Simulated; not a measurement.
# Vibrations at B_C-B_C in C (Fd-3m)

Aim: the vibrational modes that B_C-B_C brings to C (Fd-3m) at charge 0. Model: a cell of 216 host atoms with 2 B put on sites of the host, relaxed beforehand.

What was measured. B-B dimer A1g stretching mode (broad Raman band): 455 cm⁻¹, by Raman, 632.8 nm; sample: freestanding 60 um HFCVD polycrystalline film, nB = 2.7e21 cm-3 (“High-pressure behavior of superconducting boron-doped diamond”, 2017, arxiv:1709.07611). The runs below try to reproduce this.

Main program and level: unnamed code; plane-wave PAW DFT, LDA; finite-displacement force constants among the atoms nearest to a defect, the others at rest.

## 1. Starting point

The cell holds 216 atoms: 214 C and 2 B. Its edges and angles: a = 10.595 Å, b = 10.595 Å, c = 10.595 Å, α = 90.0°, β = 90.0°, γ = 90.0°. It derives from C (space group Fd-3m). Nearest the centre at fractional (0.375, 0.375, 0.375): B109 at 0.93 Å, B105 at 0.94 Å, C106 at 1.95 Å, C107 at 1.95 Å, C108 at 1.95 Å, C16 at 1.96 Å, C31 at 1.96 Å, C78 at 1.96 Å.

The cell's shortest repeat is 10.6 Å.

## 2. Vibrational modes, charge 0

Forces under small displacements give the force constants. A mode that lives on the defect needs only the atoms around it, at up to six displacements each.

The 14 atoms nearest to the defect's starting centre are displaced in turn, the others stay at rest.

The choice cuts a shell of neighbours at 2.63 Å, so modes on the outermost atoms depend on the cut, which can also split degenerate modes.

Contents of phon.q0/input.yaml:

```yaml
crystal:
  lattice:
    - [10.59518816, 0.0, 0.0]
    - [0.0, 10.59518816, 0.0]
    - [0.0, 0.0, 10.59518816]
  atoms:
    - { symbol: C, position: [-6.40282e-05, -0.00013292816, -0.00018952609] }
    - { symbol: C, position: [-0.00011765702, 0.16651273828, 0.16645576923] }
[... 9 atom lines left out ...]
    - { symbol: C, position: [0.16568360498, 0.16561693006, 0.33317831437] }
[... 3 atom lines left out ...]
    - { symbol: C, position: [0.24872607406, 0.248660344, 0.4214795691] }
[... 10 atom lines left out ...]
    - { symbol: C, position: [0.16568430956, 0.33323393651, 0.16556158899] }
[... 3 atom lines left out ...]
    - { symbol: C, position: [0.24872943898, 0.42153742251, 0.24860240914] }
[... 3 atom lines left out ...]
    - { symbol: C, position: [0.16526767416, 0.33274151148, 0.50114561297] }
    - { symbol: C, position: [0.16526812438, 0.50120247287, 0.33268485827] }
    - { symbol: C, position: [0.08325327546, 0.41659427, 0.41653724365] }
[... 1 atom line left out ...]
    - { symbol: C, position: [0.24860298972, 0.41698749037, 0.58447037712] }
    - { symbol: C, position: [0.24860326119, 0.58452974838, 0.41692930868] }
[... 33 atom lines left out ...]
    - { symbol: C, position: [0.33329799245, 0.16562355819, 0.16556901631] }
[... 3 atom lines left out ...]
    - { symbol: C, position: [0.42161257939, 0.24867391141, 0.24861567403] }
[... 3 atom lines left out ...]
    - { symbol: C, position: [0.33281451289, 0.16520397195, 0.50114497354] }
[... 1 atom line left out ...]
    - { symbol: C, position: [0.50127224802, 0.16520855005, 0.33269110813] }
    - { symbol: C, position: [0.41666230545, 0.08318710037, 0.41653905604] }
    - { symbol: C, position: [0.41706001799, 0.24853356875, 0.58447407678] }
[... 1 atom line left out ...]
    - { symbol: C, position: [0.58460425021, 0.24853473139, 0.41693590008] }
[... 9 atom lines left out ...]
    - { symbol: C, position: [0.33281501338, 0.50120228634, 0.16514693125] }
    - { symbol: C, position: [0.50127240232, 0.33274902004, 0.16515086783] }
[... 1 atom line left out ...]
    - { symbol: C, position: [0.4166643832, 0.41659601576, 0.08313064726] }
    - { symbol: C, position: [0.41706191644, 0.58453248523, 0.24847460749] }
    - { symbol: C, position: [0.5846055852, 0.41699529745, 0.24847708918] }
[... 1 atom line left out ...]
    - { symbol: B, position: [0.3238938041, 0.32384167716, 0.32378528915] }
    - { symbol: C, position: [0.32826041476, 0.50106062846, 0.50100342849] }
    - { symbol: C, position: [0.50114451225, 0.32820037905, 0.50101938111] }
    - { symbol: C, position: [0.50114635596, 0.50107677754, 0.32814105331] }
    - { symbol: B, position: [0.42598394573, 0.4258995411, 0.42584040142] }
    - { symbol: C, position: [0.41657833773, 0.58411008732, 0.58405069327] }
    - { symbol: C, position: [0.58418949346, 0.41650128518, 0.58405852166] }
    - { symbol: C, position: [0.58418944017, 0.58411908005, 0.41644091788] }
    - { symbol: C, position: [0.3332102758, 0.3331399628, 0.66648868527] }
[... 2 atom lines left out ...]
    - { symbol: C, position: [0.49964912448, 0.49957693007, 0.66622904382] }
[... 12 atom lines left out ...]
    - { symbol: C, position: [0.33321014295, 0.66654622482, 0.33308059502] }
[... 1 atom line left out ...]
    - { symbol: C, position: [0.49964844613, 0.66628776982, 0.49951506923] }
[... 45 atom lines left out ...]
    - { symbol: C, position: [0.66661937202, 0.33314497274, 0.33308519728] }
    - { symbol: C, position: [0.66636514981, 0.49958087164, 0.49952049573] }
[... 37 atom lines left out ...]
    - { symbol: C, position: [0.9166026074, 0.91653263689, 0.74991420069] }
  host:
    repeats: [3, 3, 3]
    atoms:
      - { symbol: C, position: [0.0, 0.0, 0.0] }
      - { symbol: C, position: [0.0, 0.5, 0.5] }
      # ... 6 more atoms of the perfect host
basis:
  ecutwfc: 420
  xc_grid: 2
hamiltonian:
  xc: lda
kpoints:
  mp_grid: { grid: [1, 1, 1] }
scf:
  occupations: { method: fermi_dirac, width: 0.01 }
  max_iter: 80
output: {}
checkpoint:
  read: "../q0.relax_smeared.run"
  write: "../phon.q0.run"
  compress: false
  write_wavefunctions: false
  write_every: 100000
phonons:
  supercell: [1, 1, 1]
  displaced_sites: [15, 30, 34, 38, 39, 77, 85, 87, 101, 104, 105, 106, 107, 108]
```

Run with:

```bash
$ dft run input.yaml --threads 4 --pin off --max-ram 14131MiB --backend cpu --events-out ev --progress --plain --runs-dir out
```

Numbers of over 12 decimals in the logs are rounded to 6 here.

The program printed:

```text
[... repeated set-up lines and file paths are left out, and long positions are rounded to six places ...]
Warning: the atoms were moved onto the symmetric positions of the space group found under crystal.symmetry.tolerance 1.0e-5 (fractional; [...]
Warning: checkpoint.read: the run can stay near the saved state's solution: 153 site(s) moved relative to the saved geometry (max |Δs| = 4.523e-6 fractional); [...]
Engine: dft, aarch64-unknown-linux-gnu
Pseudopotentials: kind: paw
Pseudopotential: C, paw, valence charge 4, recommended cutoff 420 eV (normal), C.paw
Pseudopotential: B, paw, valence charge 3, recommended cutoff 420 eV (normal), B.paw
Functional definition: SPW92
  exchange = slater_x
  correlation = pw_c
Crystal: 216 atoms, lattice volume = 1189.395 Å³
Basis set: ecut = 420 eV, 23127 PW (Γ), exchange–correlation on 144×144×144 points (8 copies of the dense FFT grid, shifted against one another)
Bands: 647, of which v1, the nominal top of the filled ones, is band 431 counted from 1 (430 counted from 0)
Symmetry: 4 space group operations
k-points: 1
Non-local potential: C, projectors of the file, l = 0: 2, l = 1: 2, l = 2: 1
Non-local potential: B, projectors of the file, l = 0: 2, l = 1: 2, l = 2: 1
PAW form: soft (Blöchl's): semilocal exchange-correlation on the pseudo side does not see the compensation charge
PAW frozen core: C, regenerated for the run's functional, and the local potential with it (the file was generated under x = pbe(κ = 0.804, μ = 0.219515), c = pbe(β = 0.066725))
PAW frozen core: B, regenerated for the run's functional, and the local potential with it (the file was generated under x = pbe(κ = 0.804, μ = 0.219515), c = pbe(β = 0.066725))
PAW one-centre angular grid: C, 110 points (default); XC on 64 Gauss nodes
PAW one-centre angular grid: B, 110 points (default); XC on 64 Gauss nodes
Initial density: read from a saved state, or passed on in memory by an earlier SCF of this step, an earlier step, the calling program or the single point that the run made first, carried with its atoms to this geometry
Initial wavefunctions: pseudopotential atomic-orbital guess
Functional: x = slater, c = lda
iter 1 solved again at ethr=3.86e-8 eV; its pass at ethr=3.10e-3 eV (dr2=3.33e-4 eV) is discarded
SCF iter   1: F=—  HF=-52296.093703 eV  |F-HF|=—  |Δ(HF+E_count)|=         —  Δρ=2.02e-7  dr2=1.31e-10  ethr=3.86e-8  ⟨swp⟩=11.0  Hψ=5359  notcnv=0  defer=1
eigensolver tolerance schedule: the retry pair's looser diagonalisation over-reported the residual by 2546558.63 of it (diagonalisation noise at an unbounded share of the residual, at the tolerance the schedule requests for it); [...]
preconditioner: auto → Resta (q_TF=auto, 2.586 Å⁻¹)  ε∞=4.4  [insulator: Δε(μ)=0.915 eV  Ē_g=17.130 eV  σ=0.010 eV  W_gap=1.00  n_scr=364 (ndim 8)  ℏωp=31.6 eV  f_vac=0.000  D(μ)=0.00/eV (n_scr^D=0)  ε∞_Penn≈4.4]
SCF iter   2: F=—  HF=-52296.095623 eV  |F-HF|=—  |Δ(HF+E_count)|=   1.92e-3  Δρ=9.05e-8  dr2=3.26e-11  ethr=1.00e-12  ⟨swp⟩=13.0  Hψ=3965  notcnv=0
iter 3 did not close the SCF: its close was put off for the readings that it lacked (scf_convergence_deferred on its scf_iter line)
SCF iter   3: F=-52296.095623 eV  HF=-52296.095623 eV  |F-HF|=1.46e-11  |Δ(HF+E_count)|=  2.91e-11  Δρ=6.25e-8  dr2=1.59e-11  ethr=1.00e-12  ⟨swp⟩=1.0  Hψ=438  notcnv=0
iter 4 did not close the SCF: its close was put off for the readings that it lacked (scf_convergence_deferred on its scf_iter line)
SCF iter   4: F=-52296.095623 eV  HF=-52296.095623 eV  |F-HF|=1.46e-11  |Δ(HF+E_count)|=  1.46e-11  Δρ=5.18e-9  dr2=1.62e-13  ethr=1.00e-12  ⟨swp⟩=1.0  Hψ=438  notcnv=0
iter 5 did not close the SCF: its close was put off for the readings that it lacked (scf_convergence_deferred on its scf_iter line)
[...]
SCF 9 converged in 8 iterations: F = -52296.095491 eV  dr2 = 1.79e-17
[...]
SCF 10 converged in 10 iterations: F = -52296.095478 eV  dr2 = 2.19e-15
[...]
SCF 11 converged in 8 iterations: F = -52296.095476 eV  dr2 = 1.24e-16
[...]
SCF 12 converged in 10 iterations: F = -52296.095477 eV  dr2 = 2.13e-15
[...]
SCF 13 converged in 8 iterations: F = -52296.095480 eV  dr2 = 2.93e-15
[...]
SCF 14 converged in 10 iterations: F = -52296.095477 eV  dr2 = 1.69e-15
[...]
SCF 29 converged in 8 iterations: F = -52296.095481 eV  dr2 = 3.84e-17
[...]
SCF 30 converged in 10 iterations: F = -52296.095478 eV  dr2 = 2.20e-15
[...]
SCF 31 converged in 8 iterations: F = -52296.095476 eV  dr2 = 1.54e-16
[...]
SCF 32 converged in 10 iterations: F = -52296.095477 eV  dr2 = 1.41e-15
[...]
SCF 33 converged in 8 iterations: F = -52296.095478 eV  dr2 = 1.20e-15
SCF converged after 7 iterations
Free energy (F): -52296.095623 eV
Harris-Foulkes:  -52296.095623 eV  (|F-HF|=0.00e0)
Internal energy: -52296.095623 eV  (E = F + TS)
E sigma→0 (E₀):  -52296.095623 eV
Fermi energy:    14.079207 eV
--- Per-component energies (eV) ---
  E_band       = 3890.950220
  E_kinetic    = 20080.972766
  E_local      = -13217.036973  (includes V_loc(G=0)·N_el)
  E_nonlocal   = 5997.093484
  E_hartree    = 2853.884797
  E_xc         = -10470.716993
  E_vxc        = -13033.204424  (∫ρ·V_xc dr)
  E_paw        = -19804.754555  (= ΣΔE_a)
  E_vpaw       = -1644.646053  (= ΣTr[D̂ρ^β])
  E_aug_tail   = 0.001831  (compensation charges beyond the density's cutoff)
  E_ewald      = -37749.077804
  E_core_change = 13.537824  (= ΣΔE_core)
  E_smearing   = -0.000000  (= −TS)
  E_closure    = -0.000000  (closes the sum)
  Σ components = -52296.095623   (vs F -52296.095623, Δ=0.00e0)
--- Forces (eV/Å), atoms counted from 1 ---
  atom   1  C      0.00083216    -0.00008557    -0.00008557
  atom   2  C     -0.00064059    -0.00052536    -0.00052536
  [... 13 atoms left out ...]
  atom  16  C      0.00131708     0.00257910     0.00165051
  [... 14 atoms left out ...]
  atom  31  C      0.00131708     0.00165051     0.00257910
  [... 7 atoms left out ...]
  atom  39  C     -0.00066790     0.00060628     0.00007813
  atom  40  C     -0.00066790     0.00007813     0.00060628
  [... 37 atoms left out ...]
  atom  78  C     -0.00165335     0.00068220     0.00068220
  [... 26 atoms left out ...]
  atom 105  B     -0.00001793    -0.00351988    -0.00351988
  atom 106  C      0.00165335    -0.00068220    -0.00068220
  atom 107  C     -0.00131708    -0.00165051    -0.00257910
  atom 108  C     -0.00131708    -0.00257910    -0.00165051
  atom 109  B      0.00001793     0.00351988     0.00351988
  [... 107 atoms left out ...]
  max |Σ_I F_I| component: 4.65e-18 eV/Å
--- Band table (eV) ---
  k-point 0: bands = ["-8.1424", "-7.1374", "-7.1373", "-7.1321", [... 639 left out ...] "24.3957", "24.3958", "24.4044", "24.4070"]
--- Phonons: 32 displaced members + reference (amplitude 0.0025 Å, Σ member SCF iterations 258) ---
  symmetry images taken by strict's conditions (phonons.symmetry_images: auto; settled by no image being taken that strict refuses)
  force constants formed among 14 of 216 sites (C 15, C 30, C 34, C 38, C 39, C 77, C 85, C 87, C 101, B 104, C 105, C 106, C 107, B 108); the other 202 at rest. The modes move the named sites alone.
  the frequencies, the zero-point energy and the sums are of the block with the acoustic sum rule laid on its rows. Row sums over every site: 1.5e-4 eV/Å² at the most
  transpose residual: 4.3e-5 eV/Å²
  largest component of a force at the reference: 3.5e-3 eV/Å on a named site, 1.3e-3 eV/Å on a site at rest
  frequencies among the named sites at Γ of the cell (cm⁻¹): 584.69 606.58 623.42 656.81 657.66 695.48 713.57 738.51 782.62 796.64 814.61 823.80 858.53 874.49 882.24 908.71 937.54 976.70 977.36 985.31 998.25 1000.47 1014.56 1040.85 1050.69 1061.23 1065.01 [...]
  unstable modes among the named sites: 0
  frequencies as built, with no sum rule (cm⁻¹): 584.69 606.59 623.42 656.81 657.66 695.48 713.57 738.51 782.62 796.64 814.61 823.80 858.54 874.49 882.24 908.71 937.54 976.70 977.36 985.31 998.25 1000.47 1014.56 1040.86 1050.69 1061.23 1065.01 1076.77 1084.68 [...]
  zero-point energy: 2.544251 eV/cell   skipped modes (ω ≤ 0): 0
  not written: the harmonic force-constant file, the file of eigenvectors (these modes' are written with the force constants), the density of states and the dispersion, which are of every site
```

It took 13 min on 4 threads of Arm Neoverse V1, shared host; peak memory 2.2 GiB.

Frequencies (cm⁻¹): 585, 607, 623, 657, 658, 695, 714, 739, 783, 797, 815, 824, 859, 874, 882, 909, 938, 977, 977, 985, 998, 1000, 1015, 1041, 1051, 1061, 1065, 1077, 1085, 1091, 1122, 1134, 1160, 1177, 1197, 1221, 1225, 1233, 1269, 1272, 1327, 1327.

The highest modes, neighbours within 0.3 cm⁻¹ together, with the atoms that hold the largest share of the mass-weighted motion:

```csv
mode (cm⁻¹),modes,mostly on,share
1327,1,2 B atoms,0.47
1327,1,2 B atoms,0.48
1272,1,6 C atoms,0.53
1269,1,5 C atoms,0.51
1233,1,6 C atoms,0.96
1225,1,6 C atoms,0.87
1221,1,8 C atoms,0.91
1197,1,7 C atoms,0.91
1177,1,9 C atoms,0.95
1160,1,6 C atoms,0.94
1134,1,6 C atoms,0.92
1122,1,5 C atoms,0.84
```

Displacements in the mode at 1327 cm⁻¹, the longest set to 1:

```csv
atom,x,y,z
B109,-0.34,0.81,-0.48
B105,-0.28,0.73,-0.44
C107,0.33,-0.65,0.36
C31,0.27,-0.50,0.29
C108,-0.07,-0.31,0.34
C16,-0.12,-0.25,0.35
C106,0.26,-0.27,-0.02
C78,0.21,-0.20,-0.01
```

The same force constants with one atom's mass changed (harmonic; one of equivalent atoms and modes; a selection: the three modes with most weight on each atom were tried, and rows pass where the shift fits the atom's share).

| atom | mass (u) | new mass (u) | mode (cm⁻¹) | with the new mass (cm⁻¹) | old over new |
| --- | --- | --- | --- | --- | --- |
| B105 | 10.810 | 10.013 | 696 | 706 | 0.985 |
| B105 | 10.810 | 10.013 | 658 | 671 | 0.980 |
| B109 | 10.810 | 10.013 | 607 | 615 | 0.986 |
| B109 | 10.810 | 10.013 | 585 | 593 | 0.986 |
| C106 | 12.011 | 13.003 | 1233 | 1226 | 1.006 |
| C106 | 12.011 | 13.003 | 738 | 730 | 1.011 |
| C106 | 12.011 | 13.003 | 714 | 706 | 1.011 |
| C106 | 12.011 | 14.003 | 738 | 722 | 1.024 |
| C106 | 12.011 | 14.003 | 714 | 699 | 1.021 |

## 3. What came out

```json
{
  "atoms displaced": "14",
  "highest modes": "1327, 1327, 1272, 1269 cm⁻¹",
  "highest mode lies on": "2 B atoms, share 0.47",
  "frequencies (LDA), computed and measured": "585 and 455 cm⁻¹"
}
```

In words: The highest mode among the displaced atoms lies at 1327 cm⁻¹, with a share of 0.47 on 2 B atoms. In the relaxed cell the nearest neighbours of B109 are C107 at 1.53 Å, C108 at 1.53 Å and C106 at 1.53 Å. The host's own highest mode isn't part of this session. A mode that lies inside the host's spectrum is discrete here only because the far atoms are held, so locality is settled only for modes far above it, such as stretches of hydrogen. Against the measured 455 cm⁻¹ (arxiv:1709.07611), the nearest computed mode is 585 cm⁻¹: 130 cm⁻¹ too high (29 %). The measured line is paired with the nearest computed mode by frequency alone. Limits: harmonic modes at zero temperature, the far atoms held, one cell of 216 atoms sampled at the zone centre, and LDA's own bond lengths, which move frequencies by a few per cent.

[Logs are printed without paths, hosts, clocks, repeated set-up lines and the standing remarks that a program may print on its own settings, such as how far it seeks lower states.]

[Hosts, paths, dates, database ids (printed as entryN), source tags and the programs' standing remarks are cut or masked in the printed files.]

[For some hosts the program warned that the k-mesh of the response run may be too coarse for force constants and the static dielectric constant; such warnings are not shown here.]
